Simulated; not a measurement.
Records of electronic-structure calculations.

```
Lattice dynamics of K (Im-3m, 1 atom in the cell)
1.0
    -2.60666    2.60666    2.60666
     2.60666   -2.60666    2.60666
     2.60666    2.60666   -2.60666
K
1
Direct
  0.00000 0.00000 0.00000
# method: DFT PBEsol, scalar-relativistic, plane waves, PAW; PAW set soft_1
# program: unnamed code
# settings of one run: cutoff 420 eV, 16×16×16 k-mesh, 4×4×4 q-mesh, Methfessel-Paxton occupations, smearing width 0.2 eV, PAW set soft 1
# cost: 3 runs, 2.8 min in all on 4 threads of Arm Neoverse V2, shared host (the runs of this entry)
# notes: The database entry behind the starting cell lists a temperature near 5 K. With no gap, or one that is small against the smearing, the frequencies hang on the k mesh and the smearing, most of all near Kohn anomalies. The PAW files were made for PBE and serve the other functionals too. These are harmonic frequencies at zero temperature: anharmonic shifts, linewidths and thermal expansion are left out.
# space group after relaxation (within 0.01 Å): Im-3m
# volume per atom: 70.8 Å³
# electronic character: no gap on this mesh
# lowest mode on the q mesh (acoustic modes at Γ apart): 12.2 cm⁻¹
# highest frequency on the path or at a solved wavevector: 79.1 cm⁻¹
# zero-point energy per atom: 9.61 meV
# heat capacity at 300 K: 24.8 J/(mol atoms K)
# vibrational entropy at 300 K: 61.9 J/(mol atoms K)
# Debye temperature (second moment): 102 K
# imaginary modes on the 4×4×4 q mesh: none
```

[Logs are printed without paths, hosts, clocks, repeated set-up lines and the standing remarks that a program may print on its own settings, such as how far it seeks lower states.]

[Hosts, paths, dates, database ids (printed as entryN), source tags and the programs' standing remarks are cut or masked in the printed files.]
